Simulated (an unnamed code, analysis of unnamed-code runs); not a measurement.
**The substitutional impurity Ir_W in Na2WO4 (Fd-3m) at charge −1**

One charge state (−1) of a substitutional impurity in Na2WO4 (Fd-3m), run in a cell of 56 host atoms with 1 W taken out and 1 Ir put in.

Calculated with the unnamed code; plane-wave PAW DFT, PBEsol; relaxation and single points of a defect supercell at fixed charge in a uniform background.

**1. Set-up**

The cell holds 56 atoms: 16 Na, 7 W, 1 Ir and 32 O. Its edges and angles: a = 9.109 Å, b = 9.109 Å, c = 9.109 Å, α = 90.0°, β = 90.0°, γ = 90.0°. It derives from Na2WO4 (space group Fd-3m). Nearest the centre at fractional (0.500, 0.500, 0.500): Ir24 at 0.00 Å, O53 at 1.79 Å, O52 at 1.79 Å, O47 at 1.79 Å, O42 at 1.79 Å, O26 at 3.75 Å, O29 at 3.75 Å, O31 at 3.75 Å. The cell carries charge −1.

Known beforehand: the electronic dielectric constant, 2.86, and the static one, 6.10, from a response run on this crystal (DFPT, PBEsol) at that run's own cell.

The cell's shortest repeat is 9.1 Å.

**2. Relaxation, PBEsol**

Random displacements of about 0.05 Å break the site symmetry at the start, so that the relaxation can reach a distorted minimum if there is one. Forces are taken at the zone centre alone. The cell holds 1 electron more than the neutral one, with a uniform background that keeps it neutral on the whole.

Contents of qm1.relax_smeared/input.yaml:

```yaml
crystal:
  lattice:
    - [9.10882359, 0.0, 0.0]
    - [0.0, 9.10882359, 0.0]
    - [0.0, 0.0, 9.10882359]
  atoms:
    - { symbol: Na, position: [0.125, 0.375, 0.375] }
    - { symbol: Na, position: [0.125, 0.875, 0.875] }
    - { symbol: Na, position: [0.625, 0.375, 0.875] }
    - { symbol: Na, position: [0.625, 0.875, 0.375] }
    - { symbol: Na, position: [0.375, 0.125, 0.375] }
    - { symbol: Na, position: [0.375, 0.625, 0.875] }
    - { symbol: Na, position: [0.875, 0.125, 0.875] }
    - { symbol: Na, position: [0.875, 0.625, 0.375] }
    - { symbol: Na, position: [0.375, 0.375, 0.125] }
    - { symbol: Na, position: [0.375, 0.875, 0.625] }
    - { symbol: Na, position: [0.875, 0.375, 0.625] }
    - { symbol: Na, position: [0.875, 0.875, 0.125] }
    - { symbol: Na, position: [0.125, 0.125, 0.125] }
    - { symbol: Na, position: [0.125, 0.625, 0.625] }
    - { symbol: Na, position: [0.625, 0.125, 0.625] }
    - { symbol: Na, position: [0.625, 0.625, 0.125] }
    - { symbol: W, position: [0.25, 0.25, 0.75] }
    - { symbol: W, position: [0.25, 0.75, 0.25] }
    - { symbol: W, position: [0.75, 0.25, 0.25] }
    - { symbol: W, position: [0.75, 0.75, 0.75] }
    - { symbol: W, position: [0.0, 0.0, 0.5] }
    - { symbol: W, position: [0.0, 0.5, 0.0] }
    - { symbol: W, position: [0.5, 0.0, 0.0] }
    - { symbol: Ir, position: [0.5, 0.5, 0.5] }
    - { symbol: O, position: [0.36327612, 0.13672388, 0.63672388] }
    - { symbol: O, position: [0.36327612, 0.63672388, 0.13672388] }
    - { symbol: O, position: [0.86327612, 0.13672388, 0.13672388] }
    - { symbol: O, position: [0.86327612, 0.63672388, 0.63672388] }
    - { symbol: O, position: [0.13672388, 0.36327612, 0.63672388] }
    - { symbol: O, position: [0.13672388, 0.86327612, 0.13672388] }
    - { symbol: O, position: [0.63672388, 0.36327612, 0.13672388] }
    - { symbol: O, position: [0.63672388, 0.86327612, 0.63672388] }
    - { symbol: O, position: [0.13672388, 0.13672388, 0.86327612] }
    - { symbol: O, position: [0.13672388, 0.63672388, 0.36327612] }
    - { symbol: O, position: [0.63672388, 0.13672388, 0.36327612] }
    - { symbol: O, position: [0.63672388, 0.63672388, 0.86327612] }
    - { symbol: O, position: [0.36327612, 0.36327612, 0.86327612] }
    - { symbol: O, position: [0.36327612, 0.86327612, 0.36327612] }
    - { symbol: O, position: [0.86327612, 0.36327612, 0.36327612] }
    - { symbol: O, position: [0.86327612, 0.86327612, 0.86327612] }
    - { symbol: O, position: [0.38672388, 0.11327612, 0.11327612] }
    - { symbol: O, position: [0.38672388, 0.61327612, 0.61327612] }
    - { symbol: O, position: [0.88672388, 0.11327612, 0.61327612] }
    - { symbol: O, position: [0.88672388, 0.61327612, 0.11327612] }
    - { symbol: O, position: [0.11327612, 0.38672388, 0.11327612] }
    - { symbol: O, position: [0.11327612, 0.88672388, 0.61327612] }
    - { symbol: O, position: [0.61327612, 0.38672388, 0.61327612] }
    - { symbol: O, position: [0.61327612, 0.88672388, 0.11327612] }
    - { symbol: O, position: [0.11327612, 0.11327612, 0.38672388] }
    - { symbol: O, position: [0.11327612, 0.61327612, 0.88672388] }
    - { symbol: O, position: [0.61327612, 0.11327612, 0.88672388] }
    - { symbol: O, position: [0.61327612, 0.61327612, 0.38672388] }
    - { symbol: O, position: [0.38672388, 0.38672388, 0.38672388] }
    - { symbol: O, position: [0.38672388, 0.88672388, 0.88672388] }
    - { symbol: O, position: [0.88672388, 0.38672388, 0.88672388] }
    - { symbol: O, position: [0.88672388, 0.88672388, 0.38672388] }
  host:
    repeats: [1, 1, 1]
    atoms:
      - { symbol: Na, position: [0.125, 0.375, 0.375] }
      - { symbol: Na, position: [0.125, 0.875, 0.875] }
      # ... 54 more atoms of the perfect host
total_charge: -1
basis:
  ecutwfc: 420
  xc_grid: 2
hamiltonian:
  xc: pbesol
  pseudopotentials: { kind: paw, paw: { folder: soft_1 }, xc_functional: pbe }
kpoints:
  mp_grid: { grid: [1, 1, 1] }
scf:
  occupations: { method: fermi_dirac, width: 0.01 }
  max_iter: 100
output:
  forces: true
  charged_corrections:
    epsilon: 2.86
    static_epsilon: 6.1
    defect_position: [0.5, 0.5, 0.5]
relax:
  f_tol: 0.01
  max_steps: 80
  random_displacement: { amplitude: 0.05, seed: 9295 }
checkpoint:
  write: "../qm1.relax_smeared.run"
  compress: false
  write_wavefunctions: true
  write_every: 100000
```

Command:

```
dft run input.yaml --threads 4 --pin off --max-ram 11304MiB --backend cpu --events-out ev --progress --plain --runs-dir out
```

Numbers of over 12 decimals in the logs are rounded to 6 here.

Output:

```text
[... repeated set-up lines and file paths are left out, and long positions are rounded to six places ...]
Engine: dft, aarch64-unknown-linux-gnu
Pseudopotentials: kind: paw
Pseudopotential: Na, paw, valence charge 9, recommended cutoff 420 eV (normal), soft_1/Na.paw
Pseudopotential: W, paw, valence charge 14, recommended cutoff 420 eV (normal), soft_1/W.paw
Pseudopotential: Ir, paw, valence charge 17, recommended cutoff 420 eV (normal), soft_1/Ir.paw
Pseudopotential: O, paw, valence charge 6, recommended cutoff 420 eV (normal), soft_1/O.paw
Functional definition: PBEsol
  exchange = pbesol_x
  correlation = pbesol_c
Crystal: 56 atoms, lattice volume = 755.765 Å³
Basis set: ecut = 420 eV, 14771 PW (Γ), exchange–correlation on 128×128×128 points (8 copies of the dense FFT grid, shifted against one another)
Bands: 282, of which v1, the nominal top of the filled ones, is band 226 counted from 1 (225 counted from 0)
Symmetry: 1 space group operations
k-points: 1
Non-local potential: Na, projectors of the file, l = 0: 3, l = 1: 2, l = 2: 1
Non-local potential: W, projectors of the file, l = 0: 3, l = 1: 2, l = 2: 2, l = 3: 1
Non-local potential: Ir, projectors of the file, l = 0: 3, l = 1: 2, l = 2: 2, l = 3: 1
Non-local potential: O, projectors of the file, l = 0: 2, l = 1: 2, l = 2: 1
PAW form: soft (Blöchl's): semilocal exchange-correlation on the pseudo side does not see the compensation charge
PAW frozen core: Na, regenerated for the run's functional, and the local potential with it (the file was generated under x = pbe(κ = 0.804, μ = 0.219515), c = pbe(β = 0.066725))
PAW frozen core: W, regenerated for the run's functional, and the local potential with it (the file was generated under x = pbe(κ = 0.804, μ = 0.219515), c = pbe(β = 0.066725))
PAW frozen core: Ir, regenerated for the run's functional, and the local potential with it (the file was generated under x = pbe(κ = 0.804, μ = 0.219515), c = pbe(β = 0.066725))
PAW frozen core: O, regenerated for the run's functional, and the local potential with it (the file was generated under x = pbe(κ = 0.804, μ = 0.219515), c = pbe(β = 0.066725))
PAW one-centre angular grid: Na, 110 points (default); XC on 64 Gauss nodes
PAW one-centre angular grid: W, 590 points (default); XC on 64 Gauss nodes
PAW one-centre angular grid: Ir, 590 points (default); XC on 64 Gauss nodes
PAW one-centre angular grid: O, 110 points (default); XC on 64 Gauss nodes
Initial density: superposition of atomic densities (chi_scale 0.1, normalization cell, long waves kept (reshape's long-wave potential 0.19 eV rms))
Initial wavefunctions: pseudopotential atomic-orbital guess
Functional: x = pbesol(κ = 0.804, μ = 0.123457), c = pbesol(β = 0.046)
SCF iter   1: F=—  HF=-125224.459615 eV  |F-HF|=—  |Δ(HF+E_count)|=         —  Δρ=1.01e-1  dr2=1.29e2  ethr=3.10e-3  ⟨swp⟩=6.0  Hψ=987  notcnv=0
preconditioner: auto → Resta (q_TF=auto, 2.504 Å⁻¹)  ε∞=3.9  [insulator: Δε(μ)=1.288 eV  Ē_g=12.814 eV  σ=0.010 eV  W_gap=1.00  n_scr=202 (ndim 8)  ℏωp=21.8 eV  f_vac=0.000  D(μ)=0.00/eV (n_scr^D=0)  ε∞_Penn≈3.9]
SCF iter   2: F=—  HF=-125195.768515 eV  |F-HF|=—  |Δ(HF+E_count)|=    2.87e1  Δρ=4.58e-2  dr2=3.40e1  ethr=3.10e-3  ⟨swp⟩=3.0  Hψ=548  notcnv=0  defer=52
SCF iter   3: F=—  HF=-125186.563115 eV  |F-HF|=—  |Δ(HF+E_count)|=    9.21e0  Δρ=8.96e-3  dr2=9.58e-1  ethr=3.10e-3  ⟨swp⟩=5.0  Hψ=757  notcnv=0  defer=47
SCF iter   4: F=—  HF=-125186.294088 eV  |F-HF|=—  |Δ(HF+E_count)|=   2.69e-1  Δρ=3.67e-3  dr2=1.24e-1  ethr=2.12e-4  ⟨swp⟩=6.0  Hψ=542  notcnv=0  defer=47
SCF iter   5: F=—  HF=-125186.282413 eV  |F-HF|=—  |Δ(HF+E_count)|=   1.17e-2  Δρ=7.21e-4  dr2=4.93e-3  ethr=2.74e-5  ⟨swp⟩=5.0  Hψ=351  notcnv=0  defer=47
SCF iter   6: F=—  HF=-125186.283195 eV  |F-HF|=—  |Δ(HF+E_count)|=   7.82e-4  Δρ=2.31e-4  dr2=4.86e-4  ethr=1.09e-6  ⟨swp⟩=3.0  Hψ=422  notcnv=0  defer=47
SCF iter   7: F=—  HF=-125186.290499 eV  |F-HF|=—  |Δ(HF+E_count)|=   7.30e-3  Δρ=5.44e-5  dr2=2.96e-5  ethr=1.08e-7  ⟨swp⟩=2.0  Hψ=468  notcnv=0  defer=47
SCF iter   8: F=-125186.290507 eV  HF=-125186.290507 eV  |F-HF|=4.17e-7  |Δ(HF+E_count)|=   7.68e-6  Δρ=1.90e-5  dr2=2.06e-6  ethr=5.53e-10  ⟨swp⟩=4.0  Hψ=950  notcnv=0
SCF 1 converged in 8 iterations: F = -125186.290507 eV  dr2 = 2.06e-6
  greatest PAW one-centre occupation: 1.000 electrons in one spin orbital (limit 2), on the Ir atom at site 23 (counted from 0), in its partial waves of l = 0
relax step   1: F+E_penalty+E_count = -125186.29050654 eV  Δ(F+E_penalty+E_count) = +0.000e0 eV  max|allowed force component| = 6.061e0 eV/Å  Δτ_max = 0.0000 Å  (8 SCF iters, dr2 threshold 2.50e-6 eV, accepted)
[... the SCF cycles and remarks between the steps are left out from here to the last step ...]
relax step   2: F+E_penalty+E_count = -125188.20778023 eV  Δ(F+E_penalty+E_count) = -1.917e0 eV  max|allowed force component| = 6.141e-1 eV/Å  Δτ_max = 0.0989 Å  (8 SCF iters, dr2 threshold 1.00e-4 eV, accepted)
relax step   3: F+E_penalty+E_count = -125188.36051873 eV  Δ(F+E_penalty+E_count) = -1.527e-1 eV  max|allowed force component| = 3.814e-2 eV/Å  Δτ_max = 0.0642 Å  (8 SCF iters, dr2 threshold 2.36e-5 eV, accepted)
relax step   4: F+E_penalty+E_count = -125188.36426391 eV  Δ(F+E_penalty+E_count) = -3.745e-3 eV  max|allowed force component| = 3.248e-2 eV/Å  Δτ_max = 0.0298 Å  (11 SCF iters, accepted)
SCF iter   1: F=—  HF=-125188.357759 eV  |F-HF|=—  |Δ(HF+E_count)|=         —  Δρ=1.46e-3  dr2=6.93e-3  ethr=1.66e-5  ⟨swp⟩=4.0  Hψ=602  notcnv=0  defer=35
SCF iter   2: F=—  HF=-125188.356852 eV  |F-HF|=—  |Δ(HF+E_count)|=   9.08e-4  Δρ=7.98e-4  dr2=2.77e-3  ethr=1.53e-6  ⟨swp⟩=2.0  Hψ=554  notcnv=0  defer=50
SCF iter   3: F=—  HF=-125188.356588 eV  |F-HF|=—  |Δ(HF+E_count)|=   2.64e-4  Δρ=4.61e-4  dr2=1.06e-3  ethr=6.13e-7  ⟨swp⟩=2.0  Hψ=335  notcnv=0  defer=50
SCF iter   4: F=—  HF=-125188.356437 eV  |F-HF|=—  |Δ(HF+E_count)|=   1.51e-4  Δρ=1.23e-4  dr2=5.92e-5  ethr=2.34e-7  ⟨swp⟩=2.0  Hψ=331  notcnv=0  defer=50
SCF iter   5: F=—  HF=-125188.364753 eV  |F-HF|=—  |Δ(HF+E_count)|=   8.32e-3  Δρ=5.32e-5  dr2=2.00e-5  ethr=1.31e-8  ⟨swp⟩=2.0  Hψ=448  notcnv=0  defer=50
SCF iter   6: F=—  HF=-125188.364751 eV  |F-HF|=—  |Δ(HF+E_count)|=   2.01e-6  Δρ=1.78e-5  dr2=1.82e-6  ethr=4.43e-9  ⟨swp⟩=2.0  Hψ=323  notcnv=0  defer=50
SCF iter   7: F=—  HF=-125188.364752 eV  |F-HF|=—  |Δ(HF+E_count)|=   1.19e-6  Δρ=1.03e-5  dr2=9.59e-7  ethr=4.02e-10  ⟨swp⟩=2.0  Hψ=448  notcnv=0  defer=50
SCF iter   8: F=—  HF=-125188.364752 eV  |F-HF|=—  |Δ(HF+E_count)|=   1.20e-7  Δρ=4.86e-6  dr2=1.28e-7  ethr=2.12e-10  ⟨swp⟩=2.0  Hψ=332  notcnv=0  defer=50
SCF iter   9: F=-125188.364752 eV  HF=-125188.364752 eV  |F-HF|=2.72e-8  |Δ(HF+E_count)|=   4.31e-9  Δρ=2.36e-6  dr2=4.54e-8  ethr=2.21e-11  ⟨swp⟩=4.0  Hψ=735  notcnv=0
SCF 5 converged in 9 iterations: F = -125188.364752 eV  dr2 = 4.54e-8
relax step   5: F+E_penalty+E_count = -125188.36475179 eV  Δ(F+E_penalty+E_count) = -4.879e-4 eV  max|allowed force component| = 4.288e-3 eV/Å  Δτ_max = 0.0131 Å  (9 SCF iters, accepted)
NSCF: frozen V_eff on 1 k-points
the band table was solved once a step of the walk had ended and its energy, with any forces and stress, was formed, with the checks that follow a solve (1032 applications of the Hamiltonian). They found nothing against the state; [...]
SCF converged after 9 iterations
Free energy (F): -125188.364752 eV
Harris-Foulkes:  -125188.364752 eV  (|F-HF|=2.72e-8)
Internal energy: -125188.364752 eV  (E = F + TS)
E sigma→0 (E₀):  -125188.364752 eV
Fermi energy:    8.304854 eV
--- Per-component energies (eV) ---
  E_band       = -5927.053460
  E_kinetic    = 10653.056549
  E_local      = -43110.911884  (includes V_loc(G=0)·N_el)
  E_nonlocal   = 6193.710612
  E_hartree    = 15110.422652
  E_xc         = -4923.514280
  E_vxc        = -5511.993068  (∫ρ·V_xc dr)
  E_paw        = -77841.148149  (= ΣΔE_a)
  E_vpaw       = -4371.791859  (= ΣTr[D̂ρ^β])
  E_aug_tail   = 0.027097  (compensation charges beyond the density's cutoff)
  E_ewald      = -31273.830015
  E_core_change = 3.822667  (= ΣΔE_core)
  E_smearing   = -0.000000  (= −TS)
  E_closure    = 0.000000  (closes the sum)
  E_deformation_potential = -14.109210  (in the stress; not in F)
  Σ components = -125188.364752   (vs F -125188.364752, Δ=0.00e0)
--- Forces (eV/Å), atoms counted from 1 ---
  atom   1  Na    -0.00037508     0.00011157     0.00033500
  atom   2  Na     0.00068691    -0.00015879    -0.00052122
  [... 21 atoms left out ...]
  atom  24  Ir    -0.00116676    -0.00076808    -0.00183953
  [... 1 atom left out ...]
  atom  26  O     -0.00076896     0.00029416     0.00008853
  [... 2 atoms left out ...]
  atom  29  O     -0.00048412    -0.00033493     0.00082504
  [... 1 atom left out ...]
  atom  31  O      0.00103772    -0.00022110    -0.00031359
  atom  32  O      0.00090106     0.00057023     0.00083390
  [... 1 atom left out ...]
  atom  34  O      0.00074974     0.00073164    -0.00123773
  [... 7 atoms left out ...]
  atom  42  O     -0.00166451     0.00117104     0.00167340
  [... 4 atoms left out ...]
  atom  47  O     -0.00060658    -0.00126822     0.00012307
  [... 4 atoms left out ...]
  atom  52  O      0.00205814     0.00258726    -0.00106802
  atom  53  O     -0.00008450    -0.00163491     0.00104547
  [... 3 atoms left out ...]
  max |Σ_I F_I| component: 1.63e-4 eV/Å
--- Charged-cell corrections in eV (Makov–Payne, q = -1.000 e, ε = 6.100) ---
  F (periodic)     = -125188.364752  (uncorrected; the corrections below are reported, never added to it)
  E_corr1          = +0.367650  (monopole, q²α_M/2εL)
  F Makov-Payne    = -125187.997102  (F + E_corr1; no measured alignment; for a localised charge, not one spread in a band: unchecked)
  no potential alignment in this run, which stands beside a crystal: run the host's input off dft write-host-input, and read the two finished runs by dft place-levels (neither reads a slab, a wire or a sheet, whose cell leaves a vacuum)
--- Band table (eV) ---
  k-point 0: bands = ["-86.2134", "-68.7003", "-68.7003", "-68.7001", [... 274 left out ...] "14.3062", "14.3066", "14.3074", "14.3671"]
--- Relaxed structure (5 steps of the walk, 5 accepted, 0 SCFs on fresh bases) ---
  F+E_penalty+E_count = -125188.36475179 eV   max|allowed force component| = 4.288e-3 eV/Å
  atoms:
    - { symbol: Na, position: [0.129860, 0.377396, 0.377460] }
    - { symbol: Na, position: [0.125601, 0.874006, 0.874247] }
    [... 21 atoms left out ...]
    - { symbol: Ir, position: [0.499751, 0.499660, 0.500455] }
    [... 1 atom left out ...]
    - { symbol: O, position: [0.360126, 0.639496, 0.132870] }
    [... 2 atoms left out ...]
    - { symbol: O, position: [0.132709, 0.360393, 0.639565] }
    [... 1 atom left out ...]
    - { symbol: O, position: [0.639355, 0.360261, 0.132902] }
    - { symbol: O, position: [0.639284, 0.866969, 0.639650] }
    [... 1 atom left out ...]
    - { symbol: O, position: [0.132522, 0.639456, 0.360537] }
    [... 7 atoms left out ...]
    - { symbol: O, position: [0.381591, 0.618145, 0.618135] }
    [... 4 atoms left out ...]
    - { symbol: O, position: [0.618207, 0.381712, 0.618287] }
    [... 4 atoms left out ...]
    - { symbol: O, position: [0.617680, 0.617781, 0.381942] }
    - { symbol: O, position: [0.381698, 0.382005, 0.381727] }
    [... 3 atoms left out ...]
```

The job ended after 32 s (4 threads of Arm Neoverse V1, shared host; peak memory 1 GiB).

Relaxation path:

```
step  energy less that of the first step (eV)  largest force component (eV/Å)
   1                                   0.0000                          6.0613
   2                                  -1.9173                          0.6141
   3                                  -2.0700                          0.0381
   4                                  -2.0738                          0.0325
   5                                  -2.0742                          0.0043
```

The atoms that moved most (Å, from the sites as typed, ahead of the random displacement, the mean shift of all atoms taken out):

```
atom      dx      dy      dz  length
 O47   0.047  -0.044   0.045   0.079
 O42  -0.045   0.046   0.043   0.077
 O53  -0.044  -0.042  -0.046   0.076
 O52   0.042   0.042  -0.044   0.074
 Na4  -0.023  -0.048   0.023   0.058
 Na8  -0.048  -0.023   0.023   0.058
Na16  -0.023  -0.023   0.047   0.057
 Na5   0.022   0.047   0.022   0.057
```

The largest force component ends at 0.0043 eV/Å, within the tolerance of 0.01 eV/Å. The energy fell by 2.07 eV, counted from the randomly displaced start.

Neighbours of Ir24 at the end:

```
atom  distance (Å)
 O47         1.863
 O42         1.863
 O53         1.864
 O52         1.865
 Na3         3.719
 Na6         3.719
 Na5         3.720
Na15         3.720
 Na8         3.721
 Na1         3.721
Na14         3.722
 Na4         3.722
Na11         3.722
Na10         3.723
Na16         3.724
 Na9         3.725
```

(Part 1 of 2 ends here.)

[Logs are printed without paths, hosts, clocks, repeated set-up lines and the standing remarks that a program may print on its own settings, such as how far it seeks lower states.]

[Hosts, paths, dates, database ids (printed as entryN), source tags and the programs' standing remarks are cut or masked in the printed files.]

[A defect's name tells the site on which it was built; relaxed atoms can leave that site.]

[For some hosts the program warned that the k-mesh of the response run may be too coarse for force constants and the static dielectric constant; such warnings are not shown here.]
